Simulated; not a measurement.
## CdS (F-43m): H_S, q = 0

Aim: the structure, spin and electronic states of H_S in CdS (F-43m) with charge 0. The model is a cell of 54 host atoms with 1 S taken out and 1 H put in.

Calculated with an electronic-structure code; plane-wave PAW DFT, r2SCAN; relaxation and single points of a defect supercell.

### Step 1. Set-up

The cell holds 54 atoms: 27 Cd, 26 S and 1 H. Its edges and angles: a = 12.471 Å, b = 12.471 Å, c = 12.471 Å, α = 60.0°, β = 60.0°, γ = 60.0°. It derives from CdS (space group F-43m). Nearest the centre at fractional (0.250, 0.583, 0.583): H10 at 0.00 Å, Cd35 at 2.55 Å, Cd29 at 2.55 Å, Cd17 at 2.55 Å, Cd33 at 2.55 Å, S12 at 4.16 Å, S16 at 4.16 Å, S26 at 4.16 Å.

Structure file:

```xyz
54
Lattice="0.0000 8.8180 8.8180 8.8180 0.0000 8.8180 8.8180 8.8180 0.0000" Properties=species:S:1:pos:R:3 pbc="T T T"
Cd    0.0000    0.0000    0.0000
S     4.4090    4.4090    4.4090
Cd    2.9393    2.9393    0.0000
S     7.3484    7.3484    4.4090
Cd    5.8787    5.8787    0.0000
S    10.2877   10.2877    4.4090
Cd    2.9393    0.0000    2.9393
S     7.3484    4.4090    7.3484
Cd    5.8787    2.9393    2.9393
H    10.2877    7.3484    7.3484
Cd    8.8180    5.8787    2.9393
S    13.2270   10.2877    7.3484
Cd    5.8787    0.0000    5.8787
S    10.2877    4.4090   10.2877
Cd    8.8180    2.9393    5.8787
S    13.2270    7.3484   10.2877
Cd   11.7574    5.8787    5.8787
S    16.1664   10.2877   10.2877
Cd    0.0000    2.9393    2.9393
S     4.4090    7.3484    7.3484
Cd    2.9393    5.8787    2.9393
S     7.3484   10.2877    7.3484
Cd    5.8787    8.8180    2.9393
S    10.2877   13.2270    7.3484
Cd    2.9393    2.9393    5.8787
S     7.3484    7.3484   10.2877
Cd    5.8787    5.8787    5.8787
S    10.2877   10.2877   10.2877
Cd    8.8180    8.8180    5.8787
S    13.2270   13.2270   10.2877
Cd    5.8787    2.9393    8.8180
S    10.2877    7.3484   13.2270
Cd    8.8180    5.8787    8.8180
S    13.2270   10.2877   13.2270
Cd   11.7574    8.8180    8.8180
S    16.1664   13.2270   13.2270
Cd    0.0000    5.8787    5.8787
S     4.4090   10.2877   10.2877
Cd    2.9393    8.8180    5.8787
S     7.3484   13.2270   10.2877
Cd    5.8787   11.7574    5.8787
S    10.2877   16.1664   10.2877
Cd    2.9393    5.8787    8.8180
S     7.3484   10.2877   13.2270
Cd    5.8787    8.8180    8.8180
S    10.2877   13.2270   13.2270
Cd    8.8180   11.7574    8.8180
S    13.2270   16.1664   13.2270
Cd    5.8787    5.8787   11.7574
S    10.2877   10.2877   16.1664
Cd    8.8180    8.8180   11.7574
S    13.2270   13.2270   16.1664
Cd   11.7574   11.7574   11.7574
S    16.1664   16.1664   16.1664
```

Known beforehand: the electronic dielectric constant, 6.49, and the static one, 10.34, computed on the host (DFPT, PBEsol, on the r2SCAN cell), and a cell off the functional's own equilibrium shifts the ionic part.

The cell's shortest repeat is 12.5 Å.

Spin is on, and the cell's moment is fixed at 1 μB.

### Step 2. Relaxing the atoms, r2SCAN

Random displacements of about 0.05 Å break the site symmetry at the start, so that the relaxation can reach a distorted minimum if there is one. Forces are taken at one point at (¼, ¼, ¼). The electron count is odd, so at least one spin is unpaired; this run locks the moment at 1 μB.

q0_M1.relax/input.yaml

```yaml
crystal:
  lattice:
    - [0.0, 2.93934323, 2.93934323]
    - [2.93934323, 0.0, 2.93934323]
    - [2.93934323, 2.93934323, 0.0]
  atoms:
    - { symbol: Cd, position: [0.0, 0.0, 0.0] }
    - { symbol: S, position: [0.75, 0.75, 0.75] }
  supercell: [3, 3, 3]
  defects: [{ substitution: { at: 9, symbol: H } }]
basis:
  ecutwfc: 500
  xc_grid: 2
hamiltonian:
  xc: r2scan
  pseudopotentials: { kind: paw, paw: { folder: soft_1 } }
kpoints:
  mp_grid: { grid: [1, 1, 1], shift: [0.25, 0.25, 0.25] }
magnetization:
  spin_polarized: true
  initial_magnetization: 1
  spin_locking: { lock_magnetization: hard }
scf:
  occupations: { method: fixed }
  max_iter: 100
output:
  forces: true
  charged_corrections: { epsilon: 6.49, static_epsilon: 10.34 }
relax:
  f_tol: 0.02
  max_steps: 80
  random_displacement: { amplitude: 0.05, seed: 2813 }
checkpoint:
  write: "../q0_M1.relax.run"
  compress: false
  write_wavefunctions: true
  write_every: 100000
```

Run with:

```bash
$ dft run input.yaml --threads 32 --pin off --max-ram 56524MiB --backend cuda --events-out ev --progress --plain --runs-dir out --max-vram 78GiB
```

Output:

```text
[... repeated set-up lines and file paths are left out, and long positions are rounded to six places ...]
Warning: This run holds its total moment fixed (magnetization.spin_locking.lock_magnetization: hard) and mixes its density by anderson or broyden (scf.mixing.algorithm, typed or taken by auto). Slabs  [...]
Engine: dft, aarch64-unknown-linux-gnu
[...]
Pseudopotential: Cd, paw, valence charge 20, recommended cutoff 500 eV (meta_gga), soft_1/Cd.paw
Pseudopotential: S, paw, valence charge 6, recommended cutoff 500 eV (meta_gga), soft_1/S.paw
Pseudopotential: H, paw, valence charge 1, recommended cutoff 500 eV (meta_gga), soft_1/H.paw
Functional definition: r2SCAN
[...]
Crystal: 54 atoms, lattice volume = 1371.338 Å³
Basis set: ecut = 500 eV, 34717 PW (Γ), exchange–correlation on 192×192×192 points (8 copies of the dense FFT grid, shifted against one another)
[...]
SCF 1 converged in 12 iterations: F = -246847.351922 eV  dr2 = 5.76e-7
[...]
relax step   1: F+E_penalty+E_count = -246847.35192209 eV  Δ(F+E_penalty+E_count) = +0.000e0 eV  max|allowed force component| = 6.948e-1 eV/Å  Δτ_max = 0.0000 Å  (12 SCF iters, dr2 threshold 1.00e-5 e [...]
[... the SCF cycles and remarks between the steps are left out from here to the last step ...]
relax step   9: F+E_penalty+E_count = -246848.19291312 eV  Δ(F+E_penalty+E_count) = -6.486e-3 eV  max|allowed force component| = 5.781e-2 eV/Å  Δτ_max = 0.0451 Å  (7 SCF iters, dr2 threshold 1.31e-5 e [...]
relax step  10: F+E_penalty+E_count = -246848.19601325 eV  Δ(F+E_penalty+E_count) = -3.100e-3 eV  max|allowed force component| = 2.595e-2 eV/Å  Δτ_max = 0.0389 Å  (8 SCF iters, dr2 threshold 5.05e-7 e [...]
[...]
relax step  11: F+E_penalty+E_count = -246848.19619947 eV  Δ(F+E_penalty+E_count) = -1.862e-4 eV  max|allowed force component| = 1.192e-2 eV/Å  Δτ_max = 0.0170 Å  (8 SCF iters, accepted)
[...]
SCF converged after 2 iterations
[...]
--- Relaxed structure (11 steps of the walk, 11 accepted, 0 SCFs on fresh bases) ---
[...]
```

The job ended after 19 s (1 × NVIDIA GB200 with 32 threads of Arm Neoverse V2, shared host; peak memory 3.2 GiB).

Step by step:

```
step  energy less that of the first step (eV)  largest force component (eV/Å)
   1                                   0.0000                          0.6948
   2                                  -0.5041                          0.1695
   3                                  -0.5493                          0.1619
   4                                  -0.6165                          0.1380
   5                                  -0.6704                          0.3333
   6                                  -0.7973                          0.1360
   7                                  -0.8274                          0.1931
   8                                  -0.8345                          0.1487
   9                                  -0.8410                          0.0578
  10                                  -0.8441                          0.0260
  11                                  -0.8443                          0.0119
```

The atoms that moved most (Å, from the sites as typed, ahead of the random displacement, the mean shift of all atoms taken out):

```
atom      dx      dy      dz  length
 H10  -0.664   0.007   0.009   0.664
Cd17   0.327  -0.302  -0.302   0.538
Cd35   0.332   0.290   0.289   0.527
Cd29   0.033  -0.200   0.205   0.288
Cd33   0.032   0.202  -0.198   0.285
  S6  -0.085  -0.104   0.108   0.172
 S14  -0.085   0.107  -0.102   0.171
Cd31   0.069   0.058   0.007   0.090
```

The largest force component ends at 0.0119 eV/Å, within the tolerance of 0.02 eV/Å. The energy fell by 0.84 eV, counted from the randomly displaced start.

Neighbours of H10 at the end:

```
atom  distance (Å)
Cd29         1.953
Cd33         1.954
Cd35         3.495
Cd17         3.520
  S4         3.665
  S8         3.665
 S26         3.665
 S22         3.665
```

### Step 3. Single point

Defect states can disperse in a cell of this size, so the energy is taken again at a 2×2×2 shifted mesh, on the relaxed structure. This run also reports how far each state near the gap is spread, and the spin density at the nuclei.

The sampling is now a 2×2×2 shifted mesh.

q0_M1.point/input.yaml

```yaml
crystal:
  checkpoint: "../q0_M1.relax.run"
  host: checkpoint
basis:
  ecutwfc: 500
  xc_grid: 2
hamiltonian:
  xc: r2scan
  pseudopotentials: { kind: paw, paw: { folder: soft_1 } }
kpoints:
  mp_grid: { grid: [2, 2, 2], shift: [0.5, 0.5, 0.5] }
magnetization:
  spin_polarized: true
  initial_magnetization: 1
  spin_locking: { lock_magnetization: hard }
scf:
  occupations: { method: fermi_dirac, width: 0.01 }
  max_iter: 100
output:
  forces: true
  eigenvalues: true
  charged_corrections:
    epsilon: 6.49
    static_epsilon: 10.34
    defect_position: [0.25, 0.583333, 0.583333]
  eigenstates: { localisation: true }
  populations: true
  efg: {}
checkpoint:
  read: "../q0_M1.relax.run"
  write: "../q0_M1.point.run"
  compress: false
  write_wavefunctions: false
  write_every: 100000
```

Output:

```text
[...]
crystal.checkpoint: the structure is that of <dir>, a `relax` run, at its step 11: its result, under r2scan at a charge of 0 e; 54 atoms read, 0 with a starting moment; crystal.structure_sha256 for th [...]
Cd: output.efg is read without spin–orbit coupling, which moves field gradients at and beside such atoms by some per cent and up to a factor of two; PAW files take it under magnetization.noncollinear  [...]
[...]
Crystal: 54 atoms, lattice volume = 1371.338 Å³
Basis set: ecut = 500 eV, 34717 PW (Γ), exchange–correlation on 192×192×192 points (8 copies of the dense FFT grid, shifted against one another)
Bands: 419, of which v1, the nominal top of the filled ones, is band 349 counted from 1 (348 counted from 0)
[...]
k-points: 4 of 8 (time reversal used)
[...]
SCF 1 converged in 12 iterations: F = -246849.342590 eV  dr2 = 3.64e-8
[...]
SCF converged after 12 iterations
[...]
--- Löwdin populations: 54 sites ---
[...]
spilling = 0.007096 (of n_electrons = 697.000000)
[...]
```

It took 13 s on 1 × NVIDIA GB200 with 32 threads; peak memory 3.8 GiB; 2.6 min of CPU time.

Under r2SCAN at a 2×2×2 shifted mesh the largest force component on this structure is 0.15 eV/Å, so it isn't at rest in these settings.

From eigenstates.tsv, first k-point; energies on the run's zero. The participation number counts the atoms that a state is spread over, of 54; bands count from 0.

```
spin  band  energy (eV)  occupation  participation  largest share on  share
down   342        5.647        1.00           31.2               S14   0.06
down   343        5.705        1.00           36.9               S38   0.05
down   344        5.773        1.00           33.4               S22   0.06
down   345        5.795        1.00           36.2               S14   0.05
down   346        6.092        1.00           33.6               S20   0.05
down   347        6.107        1.00           34.5               S20   0.05
down   348        8.197        0.00           51.1              Cd35   0.04
down   349        9.225        0.00           27.7              Cd35   0.14
down   350        9.461        0.00           14.7              Cd29   0.15
down   351        9.525        0.00           17.6              Cd17   0.19
down   352        9.639        0.00           41.7              Cd35   0.07
  up   343        5.690        1.00           36.8               S38   0.05
  up   344        5.760        1.00           33.5               S22   0.06
  up   345        5.780        1.00           36.2               S14   0.05
  up   346        6.079        1.00           33.4               S20   0.05
  up   347        6.093        1.00           34.4               S20   0.05
  up   348        8.159        1.00           51.0              Cd35   0.04
  up   349        9.181        0.00           26.5              Cd35   0.14
  up   350        9.372        0.00           13.2              Cd29   0.16
  up   351        9.460        0.00           15.9              Cd17   0.20
  up   352        9.606        0.00           42.0              Cd35   0.06
  up   353        9.724        0.00           36.4              Cd19   0.07
```

The atoms' spheres hold 0.41 of the 1 μB, none over 0.02 μB.

Contact couplings A = (2/3) μ0 ge μB gN μN ρs / (2S h), for each element's most abundant magnetic isotope:

```
atom  isotope  distance from the centre (Å)  contact spin density (e/Å³)  A (MHz)
Cd33    111Cd                          2.30                         5.78   -815.6
Cd29    111Cd                          2.30                         5.78   -815.4
Cd19    111Cd                          6.40                         4.28   -603.5
Cd17    111Cd                          3.08                         3.98   -562.0
Cd35    111Cd                          3.07                         2.62   -369.9
Cd41    111Cd                          6.33                         2.32   -327.8
Cd49    111Cd                          6.33                         2.32   -327.7
Cd23    111Cd                          6.33                         1.93   -272.7
Cd31    111Cd                          6.32                         1.93   -272.7
Cd53    111Cd                          6.39                         1.67   -236.0
```

From the caveats of place-levels on the r2SCAN run of this state at a 2×2×2 shifted mesh, each cut to its opening words:

- charge 0 (1 μB): a band-filling correction moves a carrier to the host's band edge, which changes its energy by -0.643 eV
- charge 0 (1 μB): its moments are held at its close (magnetization.spin_locking), by a field of 0.276 eV a Bohr magneton, and its energy and levels are of the state that this [...]
- charge 0 (1 μB): flagged: stability check not made

### Step 4. Summary of results

```json
{
  "charge": "0",
  "total moment": "1.00 μB, locked in the input",
  "energy gained in the first finished relaxation of this state as set up": "0.84 eV, from the randomly displaced start",
  "largest displacement from the ideal sites": "0.66 Å",
  "neighbours of H10": "Cd 1.95, Cd 1.95, Cd 3.49, Cd 3.52, S 3.66, S 3.66, S 3.67, S 3.67 Å",
  "move of H10 off its site": "0.66 Å",
  "states at the filling edge": "highest filled above lowest empty"
}
```

In words: At charge 0 the cell relaxes by 0.84 eV from its start (a figure that depends in part on that start) in its first finished relaxation; after the last one (r2SCAN) atoms stand up to 0.66 Å from the ideal sites. place-levels (r2SCAN) holds charge 0 at 1 μB, and puts (+1/0) at 1.55 eV (with band filling) and (0/−1) at 2.07 eV (with band filling) above the valence top, with a gap of 1.54 eV. The energy fell by 0.844 eV from the randomly displaced start; against the sites as typed, H10 ends farthest off, by 0.66 Å, once the mean shift is taken out. H10 ends 0.67 Å from where it was put, so the defect's name tells the start alone. Under r2SCAN at a 2×2×2 shifted mesh, the highest filled level lies above the lowest empty one, over k-points or spin channels, under a smearing of 0.01 eV. Under r2SCAN at a 2×2×2 shifted mesh, the place-levels run that reads this state adds a band-filling term of -0.64 eV, which it does where it finds carriers beyond a band edge of the host. Under r2SCAN the spin or a carrier reads as spread out; as far as it is, those hyperfine couplings shrink as the cell grows and aren't those of a centre alone. What this leaves open: r2SCAN makes the gap too small and tends to spread out bound carriers; spin–orbit coupling, which can matter with heavy atoms, is left out; force components of up to 0.15 eV/Å remain in a run at the final settings.

[Logs are printed without paths, hosts, clocks, repeated set-up lines and the standing remarks that a program may print on its own settings, such as how far it seeks lower states.]

[Hosts, paths, dates, database ids (printed as entryN), source tags and the programs' standing remarks are cut or masked in the printed files.]

[A defect's name tells the site on which it was built; relaxed atoms can leave that site.]

[For some hosts the program warned that the k-mesh of the response run may be too coarse for force constants and the static dielectric constant; such warnings are not shown here.]
